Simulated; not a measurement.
Records of electronic-structure calculations.

```xyz
2
Lattice="0.000 2.147 2.147 2.147 0.000 2.147 2.147 2.147 0.000" Properties=species:S:1:pos:R:3 pbc="T T T" subject="How TiC (Fm-3m) expands on warming" method="DFT PBEsol, scalar-relativistic, plane waves, PAW" program="unnamed code" settings_of_one_run="cutoff 487.2 eV, 16×16×16 k-mesh, Methfessel-Paxton occupations, smearing width 0.2 eV, search for lower states off, highest temperature 1200 K, menu sort converge, 4×4×4 q-mesh, PAW set soft 2" cost="8 runs, 33 min in all on 8 threads of Arm Neoverse V1, shared host (the runs of this entry)" notes="The database entry behind the starting cell differs from later determinations by our own check (0.1 to 0.3 % short, probably kX units). The program’s warnings: thermal expansion settings." settings_of_these_figures="PBEsol, 487.2 eV, k 16×16×16, q 4×4×4" volume_expansion_coefficient_at_298_k="17.38 1e-6/K" c_p_at_298_k="17.20 J/mol-atom/K" entropy_at_298_k="12.34 J/mol-atom/K" isothermal_bulk_modulus_at_298_k="257.2 GPa" grueneisen_parameter_at_298_k="1.577" volume_at_298_k="9.990 Å³/atom" principal_linear_expansion_coefficients_at_298_k="5.794, 5.794, 5.794 1e-6/K"
Ti    0.000    0.000    0.000
C     2.147    2.147    2.147
```

[Logs are printed without paths, hosts, clocks, repeated set-up lines and the standing remarks that a program may print on its own settings, such as how far it seeks lower states.]

[Hosts, paths, dates, database ids (printed as entryN), source tags and the programs' standing remarks are cut or masked in the printed files.]

[A step with changed settings may run another functional than the one named; its input shows which.]
